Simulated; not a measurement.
# KNbO3 (P4mm): a many-body input that goes wrong, and its mend

A first try at the G0W0 gap of KNbO3 (P4mm), what the program said, and an input that works.

Method: G0W0 on LDA, plane waves, PAW.

### Step 1. The starting structure

It takes space group P4mm (No. 99, tetragonal). The conventional cell has a = 3.996 Å, b = 3.996 Å, c = 4.063 Å, α = 90.00°, β = 90.00°, γ = 90.00°. Nearest to K lie 12 O at 2.79 to 2.91 Å. Nearest to Nb lie 6 O at 1.85 to 2.21 Å. Nearest to O lie 2 Nb at 1.85 to 2.21 Å and 4 K at 2.83 Å. Nearest to O lie 2 Nb at 2.00 Å and 4 K at 2.79 to 2.91 Å. Farther neighbours and most contacts between anions are not listed.

The cell and positions come from the Crystallography Open Database and are kept as given unless a step says otherwise. The default PAW set here is soft_2. Its files were made with PBE.

### Step 2. First try

input.yaml

```yaml
crystal:
  lattice:
    - [3.996, 0.0, 0.0]
    - [0.0, 3.996, 0.0]
    - [0.0, 0.0, 4.063]
  atoms:
    - { symbol: K, position: [0.0, 0.0, 0.018] }
    - { symbol: Nb, position: [0.5, 0.5, 0.5] }
    - { symbol: O, position: [0.5, 0.5, 0.044] }
    - { symbol: O, position: [0.5, 0.0, 0.54] }
    - { symbol: O, position: [0.0, 0.5, 0.54] }
kpoints:
  mp_grid: { grid: [4, 4, 4] }
hamiltonian:
  xc: lda
scf:
  occupations: { method: fixed }
gw:
  n_empty_bands: 68
  ecut_chi: 60
  qp_bands: [v2, c2]
  qp_kpoints: band_edges
  screening: { model: contour_deformation }
  plasmon_pole_fit_frequency: 20
```

Run with:

```
dft run input.yaml --threads 2 --pin off --max-ram 92160MiB --backend cuda --events-out ev --progress --plain --runs-dir out --devices 1 --max-vram 13GiB  # rebuilt from the run's record
```

Numbers of over 12 decimals in the logs are rounded to 6 here.

The program printed:

```text
Error: inconsistent input (gw.plasmon_pole_fit_frequency, gw.screening.model): the fit frequency is the Godby–Needs plasmon-pole model's, and contour deformation fits no pole — remove gw.plasmon_pole_fit_frequency, or set gw.screening.model: godby_needs
```

Elapsed: 0.04 s, on 2 threads of AMD EPYC 7R13 (Zen 3), shared host; peak memory 0.044 GiB.

**Diagnosis.**

The program refused the input before any cycle.

The program's message: “Error: inconsistent input (gw.plasmon_pole_fit_frequency, gw.screening.model): the fit frequency is the Godby–Needs plasmon-pole model's, and contour deformation fits no pole — remove gw.plasmon_pole_ …”

The fault: fit frequency beside contour deformation. Contour deformation fits no pole, so the key has no meaning there.

### Step 3. A better input

G0W0 replaces the xc potential by the self-energy, built once from these orbitals. Only a window of levels is corrected, while the sums run over the empty bands that the input names.

Changes to input.yaml since step 2:

```diff
@@ -18,4 +18,4 @@
 gw:
-  n_empty_bands: 68
-  ecut_chi: 60
+  n_empty_bands: 84
+  ecut_chi: 69
   qp_bands: [v2, c2]
@@ -23,2 +23 @@
   screening: { model: contour_deformation }
-  plasmon_pole_fit_frequency: 20
```

The program printed:

```text
GPUs: using 1 of 1 available (devices: 1).
[...]
device memory: the entry about to start is reckoned to put 0.7 GiB on a device that reports 54.3 GiB free (of which the cap on the GPU budget leaves the run 13.0 GiB)
GPU FFT provider: cuFFT
GPU libraries: cuBLAS 13.8.2, cuFFT 12.4.0, cuSOLVER 12.3.4
Crystal: 5 atoms, lattice volume = 64.878 Å³
Basis set: ecut = 420 eV, 1277 PW (Γ)
Bands: 25, of which v1, the nominal top of the filled ones, is band 20 counted from 1 (19 counted from 0)
Symmetry: 8 space group operations
[...]
k-points: 18 of 64 (time reversal used)
[...]
GPU buffer pool allocated for 21870 grid points (all kernels)
GPU transforms: local potential and band sums: pruned to the plane-wave sphere, on 27×27×27
[...]
SCF iter   1: F=—  HF=-7610.273586 eV  |F-HF|=—  |Δ(HF+E_count)|=         —  Δρ=1.85e-2  dr2=2.02e-1  ethr=1.77e-3  ⟨swp⟩=4.7  Hψ=1926  notcnv=0  defer=42
[...]
0    19      7.0799   -25.5188     4.7449   -20.8085  0.7218     7.1145     7.1145  root
     0    20      7.0799   -25.5188     4.7449   -20.8085  0.7218     7.1145     7.1145  root
     0    21      9.4457   -12.4832    -4.6435   -18.5014  0.7808    10.8559    10.8204  root
     0    22     10.1128   -13.4463    -4.2290   -19.0850  0.7735    11.5610    11.5224  root
     1    19      7.1026   -25.8711     4.8016   -21.1112  0.7246     7.1443     7.1444  root
     1    20      7.1026   -25.8711     4.8016   -21.1112  0.7246     7.1443     7.1444  root
     1    21      9.5007   -12.5713    -4.6804   -18.6334  0.7797    10.9190    10.8824  root
     1    22     11.1491   -14.2440    -4.4901   -20.2109  0.7571    12.6785    12.6259  root
[...]
17    19      7.7376   -25.8655     4.8847   -21.0023  0.7226     7.7591     7.7591  root
    17    20      7.9434   -25.9252     4.9118   -21.0734  0.7205     8.0034     8.0035  root
    17    21     13.1706   -14.8364    -5.7893   -22.1718  0.7118    14.8144    14.7167  root
    17    22     13.1706   -14.8364    -5.7893   -22.1718  0.7118    14.8144    14.7167  root
[key lines of the parts left out:]
SCF converged after 8 iterations
Free energy (F): -7610.228302 eV
Fermi energy:    7.943369 eV
```

Elapsed: 7 s, on 1 × NVIDIA H100 80GB HBM3 (shared by 6 runs) with 2 threads; peak memory 1.1 GiB.

This step gave:

| Item | Value |
| --- | --- |
| bands summed | 104 |
| RPA ε∞ on this mesh (eigenvalues) | 5.100, 6.276, 6.276 |
| plane waves in the screening matrix | 81 |
| q-points in the mesh | 64 |
| G0W0 gap on the mesh | 2.817 eV |
| k of the valence top | -0.5, -0.5, -0.5 |
| k of the conduction bottom | 0, 0, 0 |
| starting gap on the mesh | 1.502 eV |
| Z at the valence top | 0.7205 |
| Z at the conduction bottom | 0.7808 |
| least direct G0W0 gap on the computed points | 3.706 eV |

The gap on the mesh goes from 1.50 eV to 2.82 eV, a correction of +1.31 eV. Between the two edge states, bare exchange in place of the xc potential would open the gap by 10.87 eV, and correlation takes back 9.56 eV.

### Step 4. Summary of results

| Property | Result |
| --- | --- |
| first try | refused after 0.04 s |
| better run | G0W0 gap on the mesh 2.82 eV (4×4×4 mesh, 84 empty bands, screening to 69 eV) |

The second run differs in: empty bands, screening cutoff (eV) and plasmon pole fit frequency. Bands and cutoff are finite, so the gap is not at the basis limit. The miss can reach some tenths of an eV and take either sign; the mesh is an error of its own. The 4×4×4 mesh is coarse for this cell (its supercell is 16 Å along the shortest edge). The RPA ε∞ on it, from the LDA start, is 5.10 and 6.28; such meshes misread the long-range screening, most where the gap is narrow. The many-body steps are scalar-relativistic: spin-orbit coupling is not in them.

[Paths, hosts, dates, memory and timing lines, banners, echoed tables and standing remarks are left out of the program output.]

[Logs are printed without paths, hosts, clocks, repeated set-up lines and the standing remarks that a program may print on its own settings, such as how far it seeks lower states.]

[Runs of the session that timed out or met a known fault of the program may be left out.]

[Cells called generated may have been cut or substituted from an entry of the Crystallography Open Database or the Materials Project.]

[Hosts, paths, dates, database ids (printed as entryN), source tags and the programs' standing remarks are cut or masked in the printed files.]
